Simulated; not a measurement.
# Effective band structure of InAu3, part 2 of 3

How much of the parent's band structure survives the superstructure in InAu3? Spin–orbit coupling is left out of the bands unless a step names it.

DFT, LDA, plane-wave PAW, default files, scalar-relativistic (the session's first sound run).

So far: The structure; Unfolding onto the small cell.

**2. Unfolding onto the small cell (continued)**

Sums over each group's atoms; left-over states aren't shared out by site. Site centres, by row:

```
group  element  shell  occupied states  centre of occupied part (eV)  centre up to the window's top (eV)
  Au1       Au     6s            3.547                        -5.689                              -1.731
  Au1       Au     5d            38.74                        -4.426                              -4.263
  Au5       Au     6s            1.782                        -5.672                              -1.708
  Au5       Au     5d            19.38                        -4.435                              -4.275
  In7       In     5s             2.71                        -5.978                              -3.593
  In7       In     5p            4.861                        -4.193                             -0.9909
  In7       In     4d            19.98                         -14.6                              -14.59
```

Window up to 5.2 eV. Shell moments, by row:

```csv
element,shell,occupied states an atom,centre of occupied part (eV),rms width of occupied part (eV),centre up to the window's top (eV),rms width up to the window's top (eV)
Au,6s,0.8883,-5.684,3.043,-1.724,4.867
Au,6p*,0.156,-3.126,2.331,1.979,3.248
Au,5d,9.687,-4.429,1.467,-4.267,1.781
In,5s,1.355,-5.978,3.079,-3.593,4.469
In,5p,2.43,-4.193,2.616,-0.9909,4.167
In,4d,9.99,-14.6,0.9196,-14.59,1.027
```

The spectra weight each projected shell by its atomic cross section (Dirac–Hartree–Slater) and angular factor, for linear light with the analyser at 10° from the polarisation. Broadening, on top of any smearing of the DOS itself: a Gaussian of 0.2 eV and a Lorentzian of 0.1 eV plus 0.05 times the binding energy (full widths), Fermi edge at 77 K. Curves are cut 10 eV under the photon energy, above any shell that the free atom's threshold puts out of reach, or at the lower edge of the window: 11.2 eV at 21.2 eV, 16.2 eV at 40.8 eV, 16.2 eV at 1486.7 eV, 16.2 eV at 5414.7 eV and 16.2 eV at 5950 eV. A star in tables and legends marks shells that hold the states left over by the projection (0.9 % of the filled ones), a stand-in for orbitals that the files don't project on. Dipole terms alone, which is rough above 3 keV; no background, satellites or final-state effects.

Share of each shell in the spectrum's area (%), by photon energy:

```csv
shell,21.2 eV,40.8 eV,1486.7 eV,5414.7 eV,5950 eV
Au 6s,0.4,0.0,0.9,2.4,2.6
Au 5d,96.2,83.3,68.2,84.0,84.3
In 5s,0.0,0.1,0.8,1.8,1.9
In 5p,3.0,0.1,0.7,0.8,0.9
In 4d,0.0,16.5,29.4,10.9,10.1
```

States with weight above 0.08 nearest the zero at Γ of the zone, within the window kept, -9.0 to 3.0 eV (levels that the program groups as degenerate share a row):

```csv
E (eV),"weight, total"
-3.61,0.23
-3.37,0.39
-3.26,0.73
-3.18,0.10
-2.98,0.23
-2.94,0.09
-2.75,0.13
-2.53,0.34
-2.12,0.97
1.18,0.88
```

States with weight above 0.08 nearest the zero at M of the zone, within the window kept, -9.0 to 3.0 eV (levels that the program groups as degenerate share a row):

```
E (eV)  weight, total
 -3.64           0.22
 -3.47           0.28
 -3.44           0.32
 -2.73           0.41
 -2.52           0.41
 -2.33           0.36
 -1.45           0.43
 -0.99           0.49
 -0.72           0.46
 -0.03           0.47
```

States with weight above 0.08 nearest the zero at K of the zone, within the window kept, -9.0 to 3.0 eV (levels that the program groups as degenerate share a row):

```csv
E (eV),"weight, total"
-3.35,0.47
-2.94,0.30
-2.93,0.43
-2.78,0.42
-0.99,0.14
-0.46,0.17
0.34,0.77
0.59,0.82
1.20,0.11
1.71,0.82
```

States with weight above 0.08 nearest the zero at A of the zone, within the window kept, -9.0 to 3.0 eV (levels that the program groups as degenerate share a row):

```csv
E (eV),"weight, total"
-4.96,1.30
-4.95,0.80
-4.27,0.30
-4.06,0.61
-3.58,0.91
-3.53,0.91
-3.30,0.55
-3.10,0.30
-2.51,0.25
-0.88,0.09
```

At this lattice the functional leaves a pressure of -4.6 GPa, which narrows the bands against the functional's own equilibrium. At the Fermi level the DOS is 2.70 states/eV a cell, and on the broadened curves In 5p holds 30 % of the total there.

**3. With r²SCAN**

This step: DFT, r2SCAN, plane-wave PAW, default files, scalar-relativistic.

The run is repeated with r²SCAN on the same cell, to see how much the levels hang on the functional.

input.yaml reads:

```yaml
crystal:
  lattice:
    - [4.746, 0.0, 0.0]
    - [0.0, 5.864, 0.0]
    - [0.0, 0.0, 5.168]
  atoms:
    - { symbol: Au, position: [0.5, 0.25, 0.833] }
    - { symbol: Au, position: [0.5, 0.75, 0.833] }
    - { symbol: Au, position: [0.0, 0.75, 0.167] }
    - { symbol: Au, position: [0.0, 0.25, 0.167] }
    - { symbol: Au, position: [0.0, 0.5, 0.67] }
    - { symbol: Au, position: [0.5, 0.0, 0.33] }
    - { symbol: In, position: [0.5, 0.5, 0.33] }
    - { symbol: In, position: [0.0, 0.0, 0.67] }
kpoints:
  mp_grid: { grid: [8, 6, 8] }
scf:
  occupations: { method: fermi_dirac, width: 0.05 }
  n_extra_bands: 11
hamiltonian:
  xc: r2scan
  pseudopotentials: { kind: paw }
output:
  forces: true
  stress: true
  eigenstates:
    kpoints:
      - [0.0, 0.0, 0.0]
      - [0.0, 0.08278433, 0.04212267]
      - [0.0, 0.16556867, 0.08424533]
      - [0.0, 0.248353, 0.126368]
      - [0.0, 0.33113733, 0.16849067]
      - [0.0, 0.41392167, 0.21061333]
      # [... 48 more points ...]
      - [0.5, -0.28253633, -0.07330217]
      - [0.5, -0.337726, 0.010943]
    e_range: [-9.0, 4.0]
    unfold: { supercell_matrix: [[0, 0, 1], [2, 0, 0], [1, 2, 0]] }
```

On the command line:

```sh
> dft run input.yaml --threads 4 --pin off --max-ram 10240MiB --backend cpu --events-out ev --progress --plain --runs-dir out
```

Numbers of over 12 decimals in the logs are rounded to 6 here.

Log:

```text
[...]
Crystal: 8 atoms, lattice volume = 143.828 Å³
Basis set: ecut = 500 eV, 3671 PW (Γ), exchange–correlation on 144×180×160 points (64 copies of the dense FFT grid, shifted against one another)
Bands: 81, of which v1, the nominal top of the filled ones, is band 70 counted from 1 (69 counted from 0)
Symmetry: 8 space group operations
[...]
k-points: 100 of 384
[...]
SCF iter   1: F=—  HF=-90205.801097 eV  |F-HF|=—  |Δ(HF+E_count)|=         —  Δρ=1.32e-2  dr2=2.84e-1  dr2_τ=3.61e-2  ethr=1.77e-3  ⟨swp⟩=6.0  Hψ=27667  notcnv=0  defer=17
[...]
SCF iter   8: F=-90205.769935 eV  HF=-90205.769935 eV  |F-HF|=4.12e-9  |Δ(HF+E_count)|=   1.16e-7  Δρ=3.83e-6  dr2=3.09e-8  dr2_τ=9.11e-10  ethr=7.14e-11  ⟨swp⟩=8.3  Hψ=38346  notcnv=0
SCF 1 converged in 8 iterations: F = -90205.769935 eV  dr2 = 3.09e-8
[...]
NSCF: frozen V_eff on 56 k-points
SCF converged after 8 iterations
Free energy (F): -90205.769935 eV
[...]
Internal energy: -90205.751848 eV  (E = F + TS)
E sigma→0 (E₀):  -90205.760891 eV
Entropy (-TS):   -0.018086 eV (-2.261 meV/atom)
Fermi energy:    18.775481 eV
[...]
--- Forces (eV/Å), atoms counted from 1 ---
  atom   1  Au     0.00000000    -0.08275088    -0.05845225
  atom   2  Au    -0.00000000     0.08275088    -0.05845225
  atom   3  Au    -0.00000000    -0.08275088     0.05845225
  atom   4  Au     0.00000000     0.08275088     0.05845225
  atom   5  Au     0.00000000     0.00000000    -0.15475608
  atom   6  Au     0.00000000     0.00000000     0.15475608
  atom   7  In     0.00000000     0.00000000     0.05789277
  atom   8  In     0.00000000     0.00000000    -0.05789277
  max |Σ_I F_I| component: 1.39e-17 eV/Å
--- Stress (GPa, compression-positive) ---
        2.713447       0.000000       0.000000
        0.000000       3.564234       0.000000
        0.000000       0.000000       2.960685
  P = ⅓ Tr σ = 3.0795 GPa (30.795 kbar)
--- Band table (eV; the first three rows and the last of 100) ---
  k-point 0: bands = [... 66 lower, 16.6165, 17.0810, 17.4833, 18.1832, 20.0172, 20.7385, 21.4249, 22.3503, ... 7 higher]
  k-point 1: bands = [... 66 lower, 16.2906, 17.0680, 17.4785, 19.3840, 20.0004, 20.4567, 20.7459, 22.2864, ... 7 higher]
  k-point 2: bands = [... 66 lower, 16.1372, 17.4831, 17.9737, 19.6520, 19.7756, 19.9583, 21.2106, 21.5447, ... 7 higher]
  k-point 99: bands = [... 66 lower, 15.8565, 15.8565, 16.2258, 16.2258, 16.4452, 16.4452, 24.9992, 24.9992, ... 7 higher]
```

Wall time 34 s (4 threads of Intel Xeon Platinum 8488C (Sapphire Rapids), shared host); peak memory 1.6 GiB; 2.2 min of CPU time.

This step gave:

```yaml
free_energy: -90205.7699 eV
energy_at_zero_smearing: -90205.7609 eV
smearing_term_ts: 0.01809 eV
fermi_energy: 18.78 eV
pressure: 3.079 GPa
```

A(k,E), total over k along the path and E. Zero: Fermi level.

Ten even steps from '_' (0.01 eV⁻¹) to '@' (3.30 eV⁻¹), each cell a mean:
```
________::::________::..--..________..____________....__..**
______....________..::::__::______________________..==++####
____..--::::______::....__::..____::________________----..++
--------__..________::....::------..____________________==__
____..____________==::______::__________________________::__
____::______..__----________....______________________..::__
__..________..====....________..______________________==____
__..________::--____..________::____________________++--____
__::________::________..______....________________::==______
==________....________::________--..____________..==________
..______..--::::______..::..____..--..______....----::......
--::::--++++--==++++++++++==::::------::....--**##++++==----
****++==++------==++====++++++++**##%%####%%**====**++++==--
++**++++==--------::==----++**%%**++%%####********++++++====
**##%%##++++**++--======++++++******--==--====++++==--====++
++**##**##%%####**++++====++****++++##@@@@%%%%**--::..::==**
==--++**==--::--==++++++**##==::--==++++++********++++**##**
----::==++====++##%%%%##**++==----::::::::::::----++++++**##
..........--====--::::::..__::::::..::..______..::::--::....
__....__..::........__::::__________________..==--..__....__
..______....____________..______......______----......______
________::________________..__________::__==++______..______
```
Columns: k along the path (Å⁻¹) from 0 to 5.96 (not evenly spaced); rows upwards: E (eV) from -8.7 to 3.02.

Peaks of A(k,E) at the labelled points: for each region the eleven nearest the zero at most, each over 6 % of that point's highest, and the highest may be left out; weight and spread sum the levels within three half widths or 0.3 eV, so near peaks share levels. Peaks of the spectral function, the first 40 of 62 rows:

| point | weight on | E (eV) | A (1/eV) | weight near the peak | rms spread of levels (eV) |
| --- | --- | --- | --- | --- | --- |
| Γ | total | -6.12 | 1.231 | 0.656 | 0.164 |
| Γ | total | -5.8 | 1.627 | 0.926 | 0.168 |
| Γ | total | -5.52 | 1.801 | 1.024 | 0.211 |
| Γ | total | -4.94 | 3.131 | 1.552 | 0.127 |
| Γ | total | -4.64 | 2.053 | 1.249 | 0.127 |
| Γ | total | -4.02 | 2.751 | 1.456 | 0.166 |
| Γ | total | -3.64 | 3.441 | 1.45 | 0.127 |
| Γ | total | -3.36 | 1.554 | 1.142 | 0.13 |
| Γ | total | -2.9 | 1.512 | 0.462 | 0.042 |
| Γ | total | -2.16 | 3.184 | 0.974 | 0 |
| Γ | total | 1.24 | 2.829 | 0.885 | 0 |
| M | total | -4.94 | 3.535 | 2.356 | 0.217 |
| M | total | -4.68 | 2.422 | 1.699 | 0.167 |
| M | total | -3.8 | 1.921 | 0.828 | 0.101 |
| M | total | -3.08 | 1.762 | 0.872 | 0.121 |
| M | total | -2.86 | 1.868 | 1.184 | 0.165 |
| M | total | -2.7 | 1.615 | 0.77 | 0.092 |
| M | total | -1.56 | 1.556 | 0.437 | 0 |
| M | total | -1.16 | 1.804 | 0.492 | 0 |
| M | total | -0.82 | 1.675 | 0.465 | 0 |
| M | total | -0.14 | 1.571 | 0.472 | 0 |
| M | total | 1.08 | 0.213 | 0.08 | 0.072 |
| K | total | -4.86 | 1.891 | 1.353 | 0.186 |
| K | total | -4.72 | 1.893 | 0.765 | 0.086 |
| K | total | -4.24 | 1.339 | 0.362 | 0.038 |
| K | total | -3.76 | 2.602 | 0.978 | 0.067 |
| K | total | -3.28 | 2.925 | 1.182 | 0.081 |
| K | total | -1.04 | 0.44 | 0.118 | 0 |
| K | total | -0.5 | 0.564 | 0.181 | 0.081 |
| K | total | 0.36 | 2.967 | 1.673 | 0.132 |
| K | total | 0.62 | 3.109 | 1.673 | 0.132 |
| K | total | 1.26 | 0.514 | 0.094 | 0 |
| K | total | 1.76 | 2.756 | 0.886 | 0.022 |
| A | total | -7.22 | 0.643 | 0.182 | 0 |
| A | total | -5.96 | 2.983 | 1.124 | 0.093 |
| A | total | -5.32 | 6.961 | 2.288 | 0.051 |
| A | total | -4.44 | 2.527 | 0.918 | 0.097 |
| A | total | -3.92 | 5.866 | 2.351 | 0.125 |
| A | total | -3.64 | 2.606 | 1.729 | 0.174 |
| A | total | -2.84 | 0.888 | 0.24 | 0 |

Levels are drawn here with a half width of 0.1 eV, so heights of A(k,E) don't compare between steps with other widths.

(Continued in part 3 of 3.)

[Logs are printed without paths, hosts, clocks, repeated set-up lines and the standing remarks that a program may print on its own settings, such as how far it seeks lower states.]

[Hosts, paths, dates, database ids (printed as entryN), source tags and the programs' standing remarks are cut or masked in the printed files.]

[Maps of the electrostatic potential energy from the program leave out the sawtooth potential of an applied field or a dipole correction, so their vacuum need not be flat; work functions include it.]
